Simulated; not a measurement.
# MnH4Br2O2: the g tensor from first principles

What g values does MnH4Br2O2 have, along which axes, and how far do they hang on the level of theory?

Main program and level: unnamed code; DFT, PBE+U, plane-wave PAW, PAW set soft_2, collinear spin, scalar-relativistic.

### Step 1. Set-up

It takes space group C2/m (No. 12, monoclinic). Conventional cell: a = 8.045 Å, b = 8.921 Å, c = 3.964 Å, α = 90.00°, β = 100.41°, γ = 90.00°. Nearest to Br lie 2 H at 2.37 Å and 2 Mn at 2.72 to 2.79 Å. Nearest to Mn lie 2 O at 2.16 Å and 4 Br at 2.72 to 2.79 Å. O has 2 H at 0.99 Å and 1 Mn at 2.16 Å nearest. H has 1 O at 0.99 Å nearest. Farther neighbours and most contacts between anions are not listed.

As a file:

```cif
data_structure
_symmetry_space_group_name_H-M 'P 1'
_symmetry_Int_Tables_number 1
_cell_length_a 6.0062
_cell_length_b 6.0062
_cell_length_c 3.9637
_cell_angle_alpha 96.949
_cell_angle_beta 96.949
_cell_angle_gamma 95.912
_cell_volume 139.89
loop_
_atom_site_label
_atom_site_type_symbol
_atom_site_fract_x
_atom_site_fract_y
_atom_site_fract_z
_atom_site_occupancy
Br1 Br 0.24137 0.24137 0.57657 1
Br2 Br 0.75863 0.75863 0.42343 1
Mn3 Mn 0.00000 0.00000 0.00000 1
O4 O 0.24199 0.75801 0.00000 1
O5 O 0.75801 0.24199 0.00000 1
H6 H 0.77449 0.38998 0.14434 1
H7 H 0.61002 0.22551 0.85566 1
H8 H 0.38998 0.77449 0.14434 1
H9 H 0.22551 0.61002 0.85566 1
```

The structure is a relaxed one from the Materials Project, so its cell can be off by a few per cent.

The primitive cell that is run holds one Mn ion, whose images are parallel to it.

### Step 2. Ground state and spin-orbit pass

One collinear run gives the spin density, also at the nuclei; a second pass then couples the two spin channels by spin-orbit coupling for several directions of the moment, which gives orbital moments and direction energies. U = 4 eV on Mn is meant to offset the tendency of semilocal functionals to spread the spin.

input.yaml

```yaml
crystal:
  lattice:
    - [4.0223481705, -4.4604014598, 0.0]
    - [4.0223481705, 4.4604014598, 0.0]
    - [-0.7161055798, 0.0, 3.8984250953]
  atoms:
    - { symbol: Br, position: [0.241373, 0.241373, 0.576571] }
    - { symbol: Br, position: [0.758627, 0.758627, 0.423429] }
    - { symbol: Mn, position: [0.0, 0.0, 0.0], spin: 5.0 }
    - { symbol: O, position: [0.2419855, 0.7580145, 0.0] }
    - { symbol: O, position: [0.7580145, 0.2419855, 0.0] }
    - { symbol: H, position: [0.774492, 0.389977, 0.144337] }
    - { symbol: H, position: [0.610023, 0.225508, 0.855663] }
    - { symbol: H, position: [0.389977, 0.774492, 0.144337] }
    - { symbol: H, position: [0.225508, 0.610023, 0.855663] }
magnetization:
  spin_polarized: true
kpoints:
  mp_grid: { grid: [3, 3, 5] }
scf:
  lower_state_search: "off"
  occupations: { method: fermi_dirac, width: 0.01 }
hamiltonian:
  xc: pbe
  hubbard: [{ species: Mn, l: d, u_eff: 4 }]
output:
  efg:
    contact_densities: true
    quadrupole_moments_barn: { Br: 0.2579, Mn: 0.33, O: -0.02558, H: 0.00285783 }
  forces: true
  eigenstates:
    nscf_kmesh: { grid: [3, 3, 5] }
    top_band: c69
    magnetocrystalline_anisotropy:
      directions:
# [... lines on directions and stored grids left out ...]
```

Launch:

```bash
dft run input.yaml --threads 2 --pin off --max-ram 5120MiB --backend cpu --events-out ev --progress --plain --runs-dir out
```

Numbers of over 12 decimals in the logs are rounded to 6 here.

Log:

```text
[...]
Engine: dft, x86_64-unknown-linux-gnu
Pseudopotentials: kind: paw
Pseudopotential: Br, paw, valence charge 7, recommended cutoff 420 eV (normal), Br.paw
Pseudopotential: Mn, paw, valence charge 15, recommended cutoff 420 eV (normal), Mn.paw
Pseudopotential: O, paw, valence charge 6, recommended cutoff 420 eV (normal), O.paw
Pseudopotential: H, paw, valence charge 1, recommended cutoff 420 eV (normal), H.paw
Functional definition: PBE
  parameter kappa = 0.804
  parameter beta = 0.066725
  exchange = pbe_x(kappa = kappa, mu = beta*pi^2/3)
  correlation = pbe_c(beta = beta)
Crystal: 9 atoms, lattice volume = 139.886 Å³
Basis set: ecut = 420 eV, 2755 PW (Γ), exchange–correlation on 90×90×54 points (8 copies of the dense FFT grid, shifted against one another)
Bands: 34, of which v1, the nominal top of the filled ones, is band 23 counted from 1 (22 counted from 0)
Symmetry: 4 space group operations
Space group: C2/m (ITA 12), of the structure as read, at distance tolerance 5.2e-5 Å
Magnetic group: BNS 12.58 (UNI 65), of the structure as read, at distance tolerance 5.2e-5 Å
k-points: 16 of 45
Non-local potential: Br, projectors of the file, l = 0: 2, l = 1: 2, l = 2: 2
Non-local potential: Mn, projectors of the file, l = 0: 3, l = 1: 2, l = 2: 3, l = 3: 1
Non-local potential: O, projectors of the file, l = 0: 2, l = 1: 2, l = 2: 1
Non-local potential: H, projectors of the file, l = 0: 2, l = 1: 1
PAW form: soft (Blöchl's): semilocal exchange-correlation on the pseudo side does not see the compensation charge
PAW one-centre angular grid: Br, 110 points (default); XC on 64 Gauss nodes
PAW one-centre angular grid: Mn, 590 points (default); XC on 64 Gauss nodes
PAW one-centre angular grid: O, 110 points (default); XC on 64 Gauss nodes
PAW one-centre angular grid: H, 110 points (default); XC on 64 Gauss nodes
Initial density: superposition of atomic densities (chi_scale 0.1, normalization cell, long waves kept (reshape's long-wave potential 0.15 eV rms))
Starting moments: Σ|m| = 5 μB on 1 of 9 sites
Initial wavefunctions: pseudopotential atomic-orbital guess
Functional: x = pbe(κ = 0.804, μ = 0.219515), c = pbe(β = 0.066725)
SCF iter   1: F=—  HF=-10687.299322 eV  |F-HF|=—  |Δ(HF+E_count)|=         —  Δρ=3.43e-1 (↑7.80e-2 ↓3.43e-1)  dr2=3.24e2  dr2_m=2.47e1  M=0.334 μB ∫|m|=0.388 μB  β_m=0.30  ethr=3.10e-3  ⟨swp⟩=6.8  Hψ=5363  notcnv=0
preconditioner: auto → Kerker (q_TF=auto, 2.258 Å⁻¹)  [metal: Δε(μ)=0.006 eV  Ē_g=13.943 eV  σ=0.010 eV  W_gap=0.15  n_scr=32 (ndim 8)  ℏωp=19.1 eV  f_vac=0.017  D(μ)=9.28/eV (n_scr^D=92)]
spin=Collinear: Kerker preconditioning applied to the charge; magnetization (m = ρ↑ − ρ↓) channel mixes plain (no charge-response kernel on spin).
SCF iter   2: F=—  HF=-10670.603848 eV  |F-HF|=—  |Δ(HF+E_count)|=    1.67e1  Δρ=6.87e-2 (↑6.87e-2 ↓4.73e-2)  dr2=1.25e1  dr2_m=2.12e-1  M=5.000 μB ∫|m|=5.004 μB  β_m=0.30  ethr=3.10e-3  ⟨swp⟩=5.4  Hψ=3500  notcnv=0  defer=157
preconditioner: auto → Resta (q_TF=auto, 2.258 Å⁻¹)  ε∞=3.1  [insulator: Δε(μ)=2.370 eV  Ē_g=12.353 eV  σ=0.010 eV  W_gap=1.00  n_scr=32 (ndim 8)  ℏωp=18.0 eV  f_vac=0.000  D(μ)=0.00/eV (n_scr^D=0)  ε∞_Penn≈3.1]
spin=Collinear: Resta preconditioning applied to the charge; magnetization (m = ρ↑ − ρ↓) channel mixes plain (no charge-response kernel on spin).
SCF iter   3: F=—  HF=-10667.415518 eV  |F-HF|=—  |Δ(HF+E_count)|=    3.19e0  Δρ=3.22e-2 (↑3.07e-2 ↓3.22e-2)  dr2=4.20e0  dr2_m=2.85e-2  M=5.000 μB ∫|m|=5.004 μB  β_m=0.30  ethr=3.10e-3  ⟨swp⟩=3.4  Hψ=2436  notcnv=0  defer=179
Mixer restart at iter 3: flushing history
spin-set hold released at iteration 3 (the charge has settled, or the pull on large starting moments outlasts its swing): the magnetisation degrees of freedom join the quasi-Newton model from the next iteration; the mixer history was flushed
SCF iter   4: F=—  HF=-10666.546587 eV  |F-HF|=—  |Δ(HF+E_count)|=   8.69e-1  Δρ=1.99e-2 (↑1.27e-2 ↓1.99e-2)  dr2=1.29e0  dr2_m=6.53e-2  M=5.000 μB ∫|m|=5.003 μB  β_m=0.44  ethr=3.10e-3  ⟨swp⟩=2.8  Hψ=2293  notcnv=0  defer=186
SCF iter   5: F=—  HF=-10666.521227 eV  |F-HF|=—  |Δ(HF+E_count)|=   2.54e-2  Δρ=7.55e-3 (↑5.87e-3 ↓7.55e-3)  dr2=1.68e-1  dr2_m=2.70e-2  M=5.000 μB ∫|m|=5.005 μB  β_m=0.64  ethr=2.86e-3  ⟨swp⟩=3.0  Hψ=1855  notcnv=0  defer=186
SCF iter   6: F=—  HF=-10666.586238 eV  |F-HF|=—  |Δ(HF+E_count)|=   6.50e-2  Δρ=1.19e-3 (↑1.15e-3 ↓1.19e-3)  dr2=6.77e-3  dr2_m=1.15e-4  M=5.000 μB ∫|m|=5.009 μB  β_m=0.75  ethr=3.72e-4  ⟨swp⟩=3.1  Hψ=2003  notcnv=0  defer=177
SCF iter   7: F=—  HF=-10666.591218 eV  |F-HF|=—  |Δ(HF+E_count)|=   4.98e-3  Δρ=6.48e-4 (↑6.48e-4 ↓6.10e-4)  dr2=1.73e-3  dr2_m=6.67e-6  M=5.000 μB ∫|m|=5.009 μB  β_m=0.70  ethr=1.50e-5  ⟨swp⟩=3.2  Hψ=1916  notcnv=0  defer=177
SCF iter   8: F=—  HF=-10666.591554 eV  |F-HF|=—  |Δ(HF+E_count)|=   3.36e-4  Δρ=2.01e-4 (↑1.98e-4 ↓2.01e-4)  dr2=2.28e-4  dr2_m=6.78e-7  M=5.000 μB ∫|m|=5.009 μB  β_m=0.85  ethr=3.85e-6  ⟨swp⟩=2.4  Hψ=1710  notcnv=0  defer=177
SCF iter   9: F=—  HF=-10666.591922 eV  |F-HF|=—  |Δ(HF+E_count)|=   3.68e-4  Δρ=4.32e-5 (↑3.77e-5 ↓4.32e-5)  dr2=1.29e-5  dr2_m=1.49e-7  M=5.000 μB ∫|m|=5.009 μB  β_m=0.91  ethr=5.07e-7  ⟨swp⟩=2.3  Hψ=1647  notcnv=0  defer=175
SCF iter  10: F=—  HF=-10666.591954 eV  |F-HF|=—  |Δ(HF+E_count)|=   3.19e-5  Δρ=1.15e-5 (↑1.15e-5 ↓1.06e-5)  dr2=4.81e-7  dr2_m=2.92e-8  M=5.000 μB ∫|m|=5.009 μB  β_m=0.95  ethr=2.88e-8  ⟨swp⟩=2.1  Hψ=1573  notcnv=0  defer=175
SCF iter  11: F=-10666.591954 eV  HF=-10666.591954 eV  |F-HF|=1.55e-8  |Δ(HF+E_count)|=   7.49e-7  Δρ=1.69e-6 (↑1.69e-6 ↓1.28e-6)  dr2=1.09e-8  dr2_m=5.21e-10  M=5.000 μB ∫|m|=5.009 μB  ethr=2.22e-10  ⟨swp⟩=18.2  Hψ=9930  notcnv=0
SCF 1 converged in 11 iterations: F = -10666.591954 eV  dr2 = 1.09e-8
  greatest PAW one-centre occupation: 1.004 electrons in one spin orbital (limit 2), on the Mn atom at site 2 (counted from 0), in its partial waves of l = 1
NSCF: frozen V_eff on 16 k-points
Magnetocrystalline anisotropy: 0 of 16 k-points coupled
Magnetocrystalline anisotropy: 16 of 16 k-points coupled
SCF converged after 11 iterations
Magnetization: 5.0000 μB (25.0000 up, 20.0000 down)
Absolute magnetization: 5.0088 μB (∫|ρ↑−ρ↓|, with the PAW one-centre terms)
Spin contamination: 0.0071 ħ² per cell (⟨S²⟩ above its minimum at these occupations)
Per-site moments (μB) at R_I (Å): [(0.026319, 0.977171), (0.026319, 0.977171), (4.225565, 0.890466), (0.00830169, 0.406747), (0.00830169, 0.406747), (0.00124444, 0.406747), (0.00124444, 0.406747), (0.00124444, 0.406747), (0.00124444, 0.406747)]
Free energy (F): -10666.591954 eV
Harris-Foulkes:  -10666.591954 eV  (|F-HF|=1.55e-8)
Internal energy: -10666.591954 eV  (E = F + TS)
E sigma→0 (E₀):  -10666.591954 eV
Fermi energy:    3.450895 eV
[...]
--- Forces (eV/Å), atoms counted from 1 ---
  atom   1  Br    -0.00669185     0.00000000     0.04541573
  atom   2  Br     0.00669185    -0.00000000    -0.04541573
  atom   3  Mn     0.00000000     0.00000000     0.00000000
  atom   4  O      0.00000000    -0.14494256    -0.00000000
  atom   5  O     -0.00000000     0.14494256     0.00000000
  atom   6  H     -0.07288566    -0.07244012    -0.05749123
  atom   7  H      0.07288566    -0.07244012     0.05749123
  atom   8  H     -0.07288566     0.07244012    -0.05749123
  atom   9  H      0.07288566     0.07244012     0.05749123
  max |Σ_I F_I| component: 0.00e0 eV/Å
--- PAW observables at the nuclei: V_zz in 10²¹ V/m², potentials from the cell's mean, atoms counted from 1 ---
  atom   1  Br V_zz =    -9.813683   η = 0.7877   by run symmetry: allowed   C_q = -61.1981 MHz
            electrostatic potential = -4904.142876 V   contact ρ = 293238.673159 e/Å³   contact ρ_s (e/Å³): all electrons +1.265500, valence +1.218452
  atom   2  Br V_zz =    -9.813683   η = 0.7877   by run symmetry: allowed   C_q = -61.1981 MHz
            electrostatic potential = -4904.142876 V   contact ρ = 293238.673159 e/Å³   contact ρ_s (e/Å³): all electrons +1.265500, valence +1.218452
  atom   3  Mn V_zz =    -3.830682   η = 0.1861   by run symmetry: allowed   C_q = -30.5664 MHz
            electrostatic potential = -3022.031313 V   contact ρ = 87778.492142 e/Å³   contact ρ_s (e/Å³): all electrons -3.893210, valence +5.827820
  atom   4  O  V_zz =   -16.127858   η = 0.5702   by run symmetry: allowed   C_q = +9.9754 MHz
            electrostatic potential = -616.625826 V   contact ρ = 2154.096692 e/Å³   contact ρ_s (e/Å³): all electrons +0.471425, valence +0.484141
  atom   5  O  V_zz =   -16.127858   η = 0.5702   by run symmetry: allowed   C_q = +9.9754 MHz
            electrostatic potential = -616.625826 V   contact ρ = 2154.096692 e/Å³   contact ρ_s (e/Å³): all electrons +0.471425, valence +0.484141
[...]
atom   9  H  V_zz =    +3.562830   η = 0.1453   by run symmetry: allowed   C_q = +0.2462 MHz
            electrostatic potential = -35.030473 V   contact ρ = 2.874114 e/Å³   contact ρ_s (e/Å³): all electrons +0.010587, valence +0.010519
--- Band table (eV; the first three rows and the last of 32) ---
[...]
Occupation matrices written to <dir>
```

It took 52 s on 2 threads of Intel Xeon Platinum 8375C at 2.90GHz (Ice Lake), shared host; peak memory 0.7 GiB; 1.7 min of CPU time.

The cell carries 5.00 μB, S = 5/2 on each ion. Mn (atom 3) has 2 O + 4 Br at 2.16 to 2.79 Å round it and 4.23 μB in its sphere.

The spin-orbit pass, by direction of the magnetisation (its table summed over the atoms):

```csv
direction,energy (meV),orbital moment (μB),on atom 3 (μB)
[1 0 0],0.0000,0.0016,0.0015
[0 1 0],-0.2241,0.0031,0.0038
[0 0 1],0.0473,0.0011,0.0008
[1 1 0],-0.1120,0.0024,0.0027
[1 0 1],0.0420,0.0012,0.0008
[0 1 1],-0.0884,0.0021,0.0023
[1 1 1],-0.0467,0.0018,0.0018
```

With g(n) = 2.0023 + L(n)/S, L and S summed over the cell's ions (S = 5/2), fitted to a symmetric tensor and averaged over the point group, the principal values are:

```csv
g,axis x,axis y,axis z
2.0028,0.29,0.00,0.96
2.0030,0.96,0.00,-0.29
2.0036,0.00,1.00,0.00
```

The direction energies per ion, fitted to a tensor and divided by S(S − 1/2), give D = -0.4 cm⁻¹ (-12 GHz), E = -0.0482 cm⁻¹ (-1.45 GHz).

Isotropic hyperfine couplings from the spin density at the nuclei:

```csv
atom,nucleus,atoms with this value,A_iso (MHz)
3,⁵⁵Mn,1,-127.4
1,⁸¹Br,2,45.4
4,¹⁷O,2,-8.5
6,¹H,4,1.4
```

The ion's own value rests on core polarisation and comes out too small in this program at this level.

### Step 3. Cost against result

No level is known beforehand to be right for these quantities, so the functional, U and numerical settings are varied. All functionals run on PAW datasets made for PBE.

Times are on 2 threads of Intel Xeon Platinum 8375C at 2.90GHz (Ice Lake), shared host.

```csv
run,mesh,time,moment (μB),g₁,g₂,g₃,D (MHz),A_iso ⁵⁵Mn (MHz),A_iso ⁸¹Br (MHz)
PBE+U Mn 4 eV,3×3×5,52 s,5.00,2.0028,2.0030,2.0036,-11979,-127.4,45.4
PBE,3×3×5,49 s,5.00,2.0047,2.0054,2.0073,-16780,-125.2,55.6
PBE+U Mn 6 eV,3×3×5,51 s,5.00,2.0021,2.0022,2.0023,-9901,-127.1,41.0
r2SCAN,3×3×5,37 s,5.00,2.0033,2.0037,2.0047,-10291,-109.2,61.5
"PBE+U Mn 4 eV, smearing 0.05 eV",3×3×5,52 s,5.00,2.0028,2.0030,2.0036,-11979,-127.4,45.4
```

### Step 4. A poor choice and what it does

One setting is now spoilt on purpose, to see whether the program objects and how far the results move.

input.yaml: that of step 2 with these lines changed.

```diff
@@ -22,2 +22,3 @@
   occupations: { method: fermi_dirac, width: 0.01 }
+  max_iter: 5
 hamiltonian:
```

Log:

```text
[...]
Engine: dft, x86_64-unknown-linux-gnu
Pseudopotentials: kind: paw
Pseudopotential: Br, paw, valence charge 7, recommended cutoff 420 eV (normal), Br.paw
Pseudopotential: Mn, paw, valence charge 15, recommended cutoff 420 eV (normal), Mn.paw
Pseudopotential: O, paw, valence charge 6, recommended cutoff 420 eV (normal), O.paw
Pseudopotential: H, paw, valence charge 1, recommended cutoff 420 eV (normal), H.paw
Functional definition: PBE
  parameter kappa = 0.804
  parameter beta = 0.066725
  exchange = pbe_x(kappa = kappa, mu = beta*pi^2/3)
  correlation = pbe_c(beta = beta)
Crystal: 9 atoms, lattice volume = 139.886 Å³
Basis set: ecut = 420 eV, 2755 PW (Γ), exchange–correlation on 90×90×54 points (8 copies of the dense FFT grid, shifted against one another)
Bands: 34, of which v1, the nominal top of the filled ones, is band 23 counted from 1 (22 counted from 0)
Symmetry: 4 space group operations
Space group: C2/m (ITA 12), of the structure as read, at distance tolerance 5.2e-5 Å
[...]
SCF iter   4: F=—  HF=-10666.542674 eV  |F-HF|=—  |Δ(HF+E_count)|=   8.68e-1  Δρ=1.98e-2 (↑1.27e-2 ↓1.98e-2)  dr2=1.29e0  dr2_m=6.57e-2  M=5.000 μB ∫|m|=5.003 μB  β_m=0.44  ethr=3.10e-3  ⟨swp⟩=7.2  Hψ=9155  notcnv=0
SCF iter   5: F=—  HF=-10666.518840 eV  |F-HF|=—  |Δ(HF+E_count)|=   2.38e-2  Δρ=7.62e-3 (↑5.91e-3 ↓7.62e-3)  dr2=1.71e-1  dr2_m=2.74e-2  M=5.000 μB ∫|m|=5.006 μB  β_m=0.64  ethr=2.86e-3  ⟨swp⟩=7.2  Hψ=8959  notcnv=0
Occupation matrices written to <dir>
Error: did not converge after 5 iterations: dr2 = 1.71e-1 (threshold 1.00e-7), under the density mixer `msr1`, which `scf.mixing.algorithm: auto` chose by the deck's other keys (type `scf.mixing.algorithm: msr1` to keep it); raise `scf.max_iter`, which need not help a stalled SCF, or adjust the mixing (`scf.mixing`) or, under a smearing, its width (`scf.occupations.width`, in either direction: another width is another result); this SCF holds its density and magnetisation to the symmetry operations that it keeps, and cannot end on a state that breaks one of them: if the state sought breaks one, re-run with `crystal.symmetry.detect: [rest of the remark cut]
```

The job ended after 5.3 s (2 threads; peak memory 0.55 GiB).

The SCF did not converge, so its numbers describe nothing. The fault: the SCF is cut off. The fix: allow the SCF enough cycles.

### Step 5. Summary of results

| Quantity | Value |
| --- | --- |
| spin | S = 5/2 on Mn (as for Mn²⁺ high-spin d⁵), 2 O + 4 Br at 2.16 to 2.79 Å |
| g | 2.0028, 2.0030, 2.0036 |
| D | -0.4 cm⁻¹ (-12 GHz) |
| E | -0.0482 cm⁻¹ (-1.45 GHz) |
| A_iso on Mn, atom 3 | -127.4 MHz (⁵⁵Mn) |
| A_iso on Br, atom 1 | 45.4 MHz (⁸¹Br) |
| A_iso on O, atom 4 | -8.5 MHz (¹⁷O) |
| A_iso on H, atom 6 | 1.4 MHz (¹H) |

As a paramagnet of local spins, MnH4Br2O2 has S = 5/2 on each ion and g = 2.0028, 2.0030, 2.0036, with D = -0.4 cm⁻¹ (-12 GHz) (PBE+U Mn 4 eV); the run puts the contact coupling on Mn at -127 MHz. The shift from the free-electron value is small, as for a half-filled shell without orbital momentum. D < 0: the spin prefers the main axis. The mean g shift is +0.003 at U = 0 eV, +0.001 at U = 4 eV and -0.000 at U = 6 eV. The run with smearing 0.05 eV moves g by less than 0.0001. Over the levels the principal g values move by up to 0.0050. Over the levels whose D holds up it spans -0.56 cm⁻¹ (-16.8 GHz) to -0.33 cm⁻¹ (-9.9 GHz). Orbital moments are counted in the atomic spheres alone. The contact coupling of a d ion comes from core polarisation, which the runs underestimate, at times by more than half, by the functional and perhaps by the program's treatment of the core; the orbital part of the hyperfine coupling isn't included. The parallel pattern is a device, not a claim about the crystal's order. In it the couplings also hold the fields sent by neighbouring ions, which cancel in part in other patterns, so they aren't those of a dilute ion. In a concentrated magnet the direction energies also hold anisotropic exchange.

[Logs are printed without paths, hosts, clocks, repeated set-up lines and the standing remarks that a program may print on its own settings, such as how far it seeks lower states.]

[Hosts, paths, dates, database ids (printed as entryN), source tags and the programs' standing remarks are cut or masked in the printed files.]

[A later check with an all-electron program, on Mn²⁺ in one crystal, gave about the same coupling, so for Mn the shortfall against experiment is probably not the program's treatment of the core; other ions were not checked so.]
